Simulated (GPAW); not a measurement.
# Cost against accuracy in the optics of K2S, part 2 of 2

How far do the settings move the optical read-outs of K2S?

GPAW 26.7.0; DFT, revPBE, plane-wave PAW (GPAW data sets), scalar-relativistic, RPA, optical limit.

So far, electronic dielectric constant ε∞, mean over x, y and z (by symmetry where fewer were run): step 4 (dielectric function, RPA) 3.38.

**7. Bootstrap kernel with scissors of 2 eV**

The bootstrap kernel takes its long-range strength from the dielectric function itself, with no typed parameter.

This step: DFT, revPBE, plane-wave PAW (GPAW data sets), scalar-relativistic, linear-response TDDFT with the bootstrap kernel, optical limit (GPAW 26.7.0).

The input, df.py:

```python
from gpaw.response.df import DielectricFunction

df = DielectricFunction('full.gpw', frequencies={'type': 'nonlinear', 'domega0': 0.03, 'omega2': 8},
                        ecut=30,
                        eta=0.2,
                        nbands=71,
                        eshift=2,
                        txt='df.txt')
for direction in ['x']:
    df.get_dielectric_function(xc='Bootstrap', direction=direction, filename=f'df_{direction}.csv')
```

Launch:

```sh
OMP_NUM_THREADS=1 python df.py
```

Numbers of over 12 decimals in the logs are rounded to 6 here.

What it wrote:

```text
Using integrator: PointIntegrator
NonLinearFrequencyDescriptor(from 0.000 to 51.418 eV, 469 points)
Nonperiodic BCs:  [False False False]
Using integrator: PointIntegrator
NonLinearFrequencyDescriptor(from 0.000 to 51.418 eV, 469 points)
Nonperiodic BCs:  [False False False]

Calculating chi0 body with:
    Ground state adapter containing:
    Number of spins: 1
    Number of kpoints: 144
    Number of irreducible kpoints: 47
    Number of completely occupied states: 24
    Number of partially occupied states: 24

    Linear response parametrization:
    q_c: [0.0, 0.0, 0.0]
[...]
Calculating chi0 optical extensions with:
    Ground state adapter containing:
    Number of spins: 1
    Number of kpoints: 144
    Number of irreducible kpoints: 47
    Number of completely occupied states: 24
    Number of partially occupied states: 24

    Linear response parametrization:
    Number of frequency points: 469
    Planewave cutoff: 30.0
    Number of bands: 71
    Number of planewaves: 53
    Broadening (eta): 0.2
Integrating chi0 head and wings.

Symmetries of q_c:
    Direct symmetries (Uq -> q): 4
    Indirect symmetries (TUq -> q): 0
In total 4 allowed symmetries.

47 groups of equivalent kpoints. 67.361111% reduction.

Integral kind: spectral function wings
```

Wall time 2.1 min (1 thread of Arm Neoverse N1, shared host); peak memory 0.31 GiB.

Read-outs, printed or worked out from the files:

| Item | Value |
| --- | --- |
| electronic dielectric constant ε∞ along x | 3.539 |

The runs together. The Im ε by photon energy; read off at these points:

| photon energy (eV) | base run | bootstrap kernel with scissors of 2 eV |
| --- | --- | --- |
| 0.00 | 0 | 0 |
| 0.50 | 0.0102 | 0.00743 |
| 1.00 | 0.0215 | 0.0153 |
| 1.50 | 0.0351 | 0.0241 |
| 2.00 | 0.0536 | 0.0345 |
| 2.50 | 0.0819 | 0.0475 |
| 3.00 | 0.135 | 0.0648 |
| 3.50 | 0.308 | 0.0893 |
| 4.00 | 0.761 | 0.127 |
| 4.50 | 2.04 | 0.194 |
| 5.00 | 2.70 | 0.337 |
| 5.50 | 3.43 | 0.879 |
| 5.77 | 4.05 | 1.63 |
| 6.00 | 3.94 | 2.71 |
| 6.50 | 3.99 | 6.50 |
| 7.00 | 3.75 | 5.90 |
| 7.50 | 2.90 | 6.82 |
| 8.00 | 2.74 | 5.04 |
| 8.50 | 2.70 | 4.16 |
| 9.00 | 2.08 | 3.35 |
| 9.50 | 1.66 | 2.61 |
| 10.00 | 1.26 | 2.48 |
| 10.50 | 1.11 | 2.28 |
| 11.00 | 1.11 | 1.63 |
| 11.50 | 0.928 | 1.40 |
| 12.00 | 0.837 | 1.05 |
| 12.50 | 0.961 | 1.03 |
| 13.00 | 0.870 | 1.02 |
| 13.50 | 0.695 | 0.877 |
| 14.00 | 0.606 | 0.826 |
| 14.50 | 0.700 | 1.000 |
| 15.00 | 0.868 | 0.836 |
| 15.50 | 0.831 | 0.690 |
| 16.00 | 0.795 | 0.655 |
| 16.50 | 0.970 | 0.794 |
| 17.00 | 1.11 | 0.959 |
| 17.50 | 1.05 | 0.908 |

ε∞ along x goes from 3.38 to 3.54, at about the same cost with the bands' step included (this step alone took 2.1 min, against 2.2 min). Kernel and scissors change together here, so their effects are mixed. The two runs hold different numbers of directions, so their times don't compare closely.

**8. ALDA kernel**

The adiabatic LDA kernel adds short-range exchange and correlation to the response; in crystals it binds no excitons.

This step: DFT, revPBE, plane-wave PAW (GPAW data sets), scalar-relativistic, linear-response TDDFT with the ALDA kernel, optical limit (GPAW 26.7.0).

The input, df.py:

```python
from gpaw.response.df import DielectricFunction

df = DielectricFunction('full.gpw', frequencies={'type': 'nonlinear', 'domega0': 0.03, 'omega2': 8},
                        ecut=30,
                        eta=0.2,
                        nbands=71,
                        txt='df.txt')
for direction in ['x']:
    df.get_dielectric_function(xc='ALDA', direction=direction, filename=f'df_{direction}.csv')
```

Launch:

```sh
OMP_NUM_THREADS=1 python df.py
```

What it wrote:

```text
Using integrator: PointIntegrator
NonLinearFrequencyDescriptor(from 0.000 to 51.418 eV, 469 points)
Nonperiodic BCs:  [False False False]
Using integrator: PointIntegrator
NonLinearFrequencyDescriptor(from 0.000 to 51.418 eV, 469 points)
Nonperiodic BCs:  [False False False]

Calculating chi0 body with:
    Ground state adapter containing:
    Number of spins: 1
    Number of kpoints: 144
    Number of irreducible kpoints: 47
    Number of completely occupied states: 24
    Number of partially occupied states: 24

    Linear response parametrization:
    q_c: [0.0, 0.0, 0.0]
[...]
Calculating chi0 optical extensions with:
    Ground state adapter containing:
    Number of spins: 1
    Number of kpoints: 144
    Number of irreducible kpoints: 47
    Number of completely occupied states: 24
    Number of partially occupied states: 24

    Linear response parametrization:
    Number of frequency points: 469
    Planewave cutoff: 30.0
    Number of bands: 71
    Number of planewaves: 53
    Broadening (eta): 0.2
Integrating chi0 head and wings.

Symmetries of q_c:
    Direct symmetries (Uq -> q): 4
    Indirect symmetries (TUq -> q): 0
In total 4 allowed symmetries.

47 groups of equivalent kpoints. 67.361111% reduction.

Integral kind: spectral function wings
```

Run time: 2.2 min. Hardware: 1 thread; peak memory 0.6 GiB.

This step gave:

- electronic dielectric constant ε∞ along x: 3.533

The runs together. The Im ε by photon energy; read off at these points:

| photon energy (eV) | base run | ALDA kernel |
| --- | --- | --- |
| 0.0 | 0 | 0 |
| 1.0 | 0.0215 | 0.0227 |
| 2.0 | 0.0536 | 0.0567 |
| 3.0 | 0.135 | 0.143 |
| 4.0 | 0.761 | 0.798 |
| 5.0 | 2.70 | 2.90 |
| 5.8 | 4.04 | 4.29 |
| 6.0 | 3.94 | 4.18 |
| 6.4 | 4.05 | 4.31 |
| 7.0 | 3.75 | 3.85 |
| 8.0 | 2.74 | 2.95 |
| 9.0 | 2.08 | 2.08 |
| 10.0 | 1.26 | 1.25 |
| 11.0 | 1.11 | 1.16 |
| 12.0 | 0.837 | 0.910 |
| 13.0 | 0.870 | 0.920 |
| 14.0 | 0.606 | 0.737 |
| 15.0 | 0.868 | 1.05 |
| 16.0 | 0.795 | 0.912 |
| 17.0 | 1.11 | 1.20 |

ε∞ along x goes from 3.38 to 3.53, at about the same cost with the bands' step included (this step alone took 2.2 min, against 2.2 min). The two runs hold different numbers of directions, so their times don't compare closely.

**9. Runs side by side**

Times include the step that made the bands; memory is that of the last step alone.

Times are for 1 thread of Arm Neoverse N1, shared host. Results by setting:

| no. | run | electronic dielectric constant ε∞ along x | time | memory (GiB) |
| --- | --- | --- | --- | --- |
| 1 | dielectric function, RPA | 3.379 | 18 min | 0.3 |
| 2 | long-range kernel, α = 0.2 with scissors of 1.5 eV | 3.087 | 18 min | 0.31 |
| 3 | scissors of 1 eV | 3.121 | 18 min | 0.31 |
| 4 | bootstrap kernel with scissors of 2 eV | 3.539 | 18 min | 0.31 |
| 5 | ALDA kernel | 3.533 | 18 min | 0.6 |

**10. Outcome**

| Item | Value |
| --- | --- |
| electronic dielectric constant ε∞, mean over x, y and z (by symmetry where fewer were run) (RPA) | 3.38 |

What this shows: ε∞ moves most in “long-range kernel, α = 0.2 with scissors of 1.5 eV, E ∥ x” (-9 %), “scissors of 1 eV, E ∥ x” (-8 %) and “bootstrap kernel with scissors of 2 eV, E ∥ x” (+5 %). On the mesh the gap is 3.00 eV and the least direct gap 3.00 eV. Across the runs of step 9 the electronic dielectric constant ε∞ along x runs from 3.09 (long-range kernel, α = 0.2 with scissors of 1.5 eV) to 3.54 (bootstrap kernel with scissors of 2 eV). In the base spectrum excitons and phonon-assisted transitions are missing; revPBE gaps are as a rule too small, which pulls the onset down and ε∞ up. Long-range and bootstrap kernels model the attraction of electron and hole only roughly. The curves end at 18 eV, about where the summed bands run out. In the base run the sum runs over mesh points 0.24 Å⁻¹ apart with no interpolation, so peaks are partly noise of the mesh and static values carry its error.

[Machine, clock and banner lines and Python warnings are left out of the logs.]

[Logs are printed without paths, hosts, clocks, repeated set-up lines and the standing remarks that a program may print on its own settings, such as how far it seeks lower states.]

[Hosts, paths, dates, database ids (printed as entryN), source tags and the programs' standing remarks are cut or masked in the printed files.]
